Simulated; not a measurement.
# CsSnI3: what the settings do to the optical spectrum, part 2 of 2

Aim: to see which settings the spectrum of CsSnI3 depends on, and what each costs. The cell comes from an older database entry, whose edges can differ from later determinations, mostly by under a per cent.

DFT, PBE, plane-wave PAW, default files, scalar-relativistic, independent-particle optical response without local fields.

So far. Step 5 (Scissors of 1.2 eV): ε∞ goes from 9.99 to 6.74, the least direct gap goes from 0.307 to 1.51 eV, the onset goes from 0.441 to 1.51 eV and the main peak goes from 2.53 to 3.73 eV, at about the same cost.

The database entry behind the starting cell lists a temperature of 500 K, so it need not match the best structure at ambient conditions.

## 6. Scissors of 1.6 eV (continued)

The Im ε has structure finer than the step of the table below, so its rows give means over 0.5 eV, whole bins alone (the curve runs from 0 to 14 eV). Peaks (eV: height): base run 2.55: 8.55, 6.10: 5.92, 8.20: 4.49, 13.35: 2.39; scissors of 1.6 eV 4.15: 8.55, 7.70: 5.92, 9.80: 4.49.

The runs together. The Im ε by photon energy; means over each step:

```tsv
photon energy (eV)	base run	scissors of 1.6 eV
0.5	1.53	0
1.0	3.21	0
1.5	6.67	6.1e-4
2.0	7.59	1.10
2.5	7.96	2.85
3.0	4.93	5.89
3.5	4.40	7.63
4.0	2.61	8.15
4.5	2.07	5.28
5.0	2.25	4.76
5.5	2.75	2.84
6.0	5.39	2.10
6.5	4.87	2.22
7.0	3.08	2.44
7.5	2.92	5.01
8.0	3.69	5.23
8.5	3.53	3.30
9.0	2.55	2.94
9.5	1.73	3.34
10.0	1.67	3.82
10.5	1.44	2.71
11.0	1.06	1.85
11.5	1.22	1.65
12.0	0.950	1.51
12.5	1.31	1.11
13.0	1.68	1.23
13.5	2.06	0.967
```

ε∞ goes from 9.99 to 6.21, the least direct gap goes from 0.307 to 1.91 eV, the onset goes from 0.441 to 1.91 eV and the main peak goes from 2.53 to 4.13 eV, at about the same cost.

## 7. Scissors of 2 eV

Contents of input.yaml:

```yaml
crystal:
  lattice:
    - [6.2057, 0.0, 0.0]
    - [0.0, 6.2057, 0.0]
    - [0.0, 0.0, 6.2057]
  atoms:
    - { symbol: Cs, position: [0.0, 0.0, 0.0] }
    - { symbol: I, position: [0.5, 0.5, 0.0] }
    - { symbol: I, position: [0.5, 0.0, 0.5] }
    - { symbol: I, position: [0.0, 0.5, 0.5] }
    - { symbol: Sn, position: [0.5, 0.5, 0.5] }
kpoints:
  mp_grid: { grid: [4, 4, 4] }
scf:
  occupations: { method: fixed }
hamiltonian:
  xc: pbe
  pseudopotentials: { kind: paw }
output:
  optics:
    e_range: [0, 14]
    de: 0.05
    sigma: 0.1
    scissors: 2.0
    nscf_kmesh: { grid: [4, 4, 4] }
    bands: { spectra_wanted_up_to: 14 }
```

Command:

```sh
$ dft run input.yaml --threads 4 --pin off --max-ram 8192MiB --backend cpu --events-out ev --progress --plain --runs-dir out
```

Numbers of over 12 decimals in the logs are rounded to 6 here.

Log:

```text
[...]
Crystal: 5 atoms, lattice volume = 238.986 Å³
Basis set: ecut = 420 eV, 4697 PW (Γ)
Bands: 45, of which v1, the nominal top of the filled ones, is band 37 counted from 1 (36 counted from 0)
[...]
k-points: 10 of 64
[...]
SCF 1 converged in 9 iterations: F = -34238.399599 eV  dr2 = 3.86e-12
[...]
SCF converged after 9 iterations
Free energy (F): -34238.399599 eV
[...]
Fermi energy:    5.314252 eV
[...]
(head of the table of spectra)
# eps_inf(xx yy zz) = 5.793708 5.793708 5.793708
# eps_inf_bands = all
# eps_inf_summed_bands(xx yy zz) = 5.725237 5.725237 5.725237
# eps_inf_completed(xx yy zz) = 5.793708 5.793708 5.793708
# k_sum = mesh_cells
# eps2_relative_error = 0.0024
# eps_inf_relative_error = 0.0039
# f_sum_n_eff(xx yy zz) = 38.992290 38.992290 38.992290 of n_electrons = 74.000000
# f_sum_n_eff_momentum_only(xx yy zz) = 30.446118 30.446118 30.446118
# n_bands = 94
# n_bands_set_by = photon_energy
# valid_up_to_ev = 19.691196
# evaluated_top_ev = 66.250000
# all_electron_strengths = true
# band_completion = completed
# lanczos_steps = 7
# wanted_up_to_ev = 14.000000
# change_inside_cells = 0.0003 (estimated)
```

Run time: 66 s. Hardware: 4 threads of Intel Xeon at 2.50GHz (Skylake/Cascade Lake), shared host; peak memory 1.6 GiB.

Read-outs, printed or worked out from the files:

| Item | Value |
| --- | --- |
| electronic dielectric constant ε∞, mean over x, y and z (by symmetry where fewer were run) | 5.794 |
| absorption onset, first axis (α over 10⁴ cm⁻¹, or the direct gap if that lies higher) | 2.307 eV |
| main peak of Im epsilon, first axis | 4.533 eV |
| photocurrent from vertical transitions in a film 500 nm thick on a perfect mirror (two passes), AM1.5G, no front reflection, all carriers collected | 8.790 mA/cm² |
| least direct gap on the mesh | 2.307 eV |
| bands summed | 94 |
| spectra valid up to | 19.69 eV |
| electrons in the f-sum | 38.99 |

The Im ε has structure finer than the step of the table below, so its rows give means over 0.5 eV, whole bins alone (the curve runs from 0 to 14 eV). Peaks (eV: height): base run 2.55: 8.55, 6.10: 5.92, 8.20: 4.49, 13.35: 2.39; scissors of 2 eV 4.55: 8.55, 8.10: 5.92, 10.20: 4.49.

The runs together. The Im ε by photon energy; means over each step:

```tsv
photon energy (eV)	base run	scissors of 2 eV
0.5	1.53	0
1.0	3.21	0
1.5	6.67	0
2.0	7.59	0.0159
2.5	7.96	1.53
3.0	4.93	3.21
3.5	4.40	6.67
4.0	2.61	7.59
4.5	2.07	7.96
5.0	2.25	4.94
5.5	2.75	4.40
6.0	5.39	2.61
6.5	4.87	2.07
7.0	3.08	2.25
7.5	2.92	2.75
8.0	3.69	5.39
8.5	3.53	4.87
9.0	2.55	3.08
9.5	1.73	2.92
10.0	1.67	3.69
10.5	1.44	3.53
11.0	1.06	2.55
11.5	1.22	1.73
12.0	0.950	1.67
12.5	1.31	1.44
13.0	1.68	1.06
13.5	2.06	1.22
```

ε∞ goes from 9.99 to 5.79, the least direct gap goes from 0.307 to 2.31 eV, the onset goes from 0.441 to 2.31 eV and the main peak goes from 2.53 to 4.53 eV, at about the same cost.

## 8. Runs side by side

Times are for 4 threads of Intel Xeon at 2.50GHz (Skylake/Cascade Lake), shared host. Results by setting:

```tsv
no.	run	least direct gap on the mesh (eV)	absorption onset, first axis (α over 10⁴ cm⁻¹, or the direct gap if that lies higher) (eV)	electronic dielectric constant ε∞, mean over x, y and z (by symmetry where fewer were run)	main peak of Im epsilon, first axis (eV)	time	memory (GiB)
1	spectrum	0.3067	0.4411	9.985	2.533	75 s	1.7
2	scissors of 0.4 eV	0.7067	0.7468	8.392	2.933	71 s	1.6
3	scissors of 0.8 eV	1.107	1.109	7.428	3.333	67 s	1.6
4	scissors of 1.2 eV	1.507	1.507	6.741	3.733	70 s	1.6
5	scissors of 1.6 eV	1.907	1.907	6.215	4.133	70 s	1.7
6	scissors of 2 eV	2.307	2.307	5.794	4.533	66 s	1.6
```

## 9. Outcome

- electronic dielectric constant ε∞, mean over x, y and z (by symmetry where fewer were run) (independent particles): 9.99
- absorption onset, first axis (α over 10⁴ cm⁻¹, or the direct gap if that lies higher): 0.441 eV
- main peak of Im epsilon, first axis: 2.53 eV
- photocurrent from vertical transitions in a film 500 nm thick on a perfect mirror (two passes), AM1.5G, no front reflection, all carriers collected: 65.9 mA/cm²

What this shows: ε∞ moves most in “scissors of 2 eV” (-42 %), “scissors of 1.6 eV” (-38 %) and “scissors of 1.2 eV” (-32 %). The absorption coefficient passes 10⁴ cm⁻¹ at 0.44 eV, in the infrared, so it absorbs across the visible. Across the runs of step 8 the least direct gap on the mesh runs from 0.307 eV (spectrum) to 2.31 eV (scissors of 2 eV). Excitons and phonon-assisted transitions are missing, and so are local fields; PBE gaps are as a rule too small, which pulls the onset down and ε∞ up. In the base run ε includes the program's bounded estimate of what the bands above those summed add. Spin-orbit coupling is left out although heavy atoms are present.

[Logs are printed without paths, hosts, clocks, repeated set-up lines and the standing remarks that a program may print on its own settings, such as how far it seeks lower states.]

[Hosts, paths, dates, database ids (printed as entryN), source tags and the programs' standing remarks are cut or masked in the printed files.]
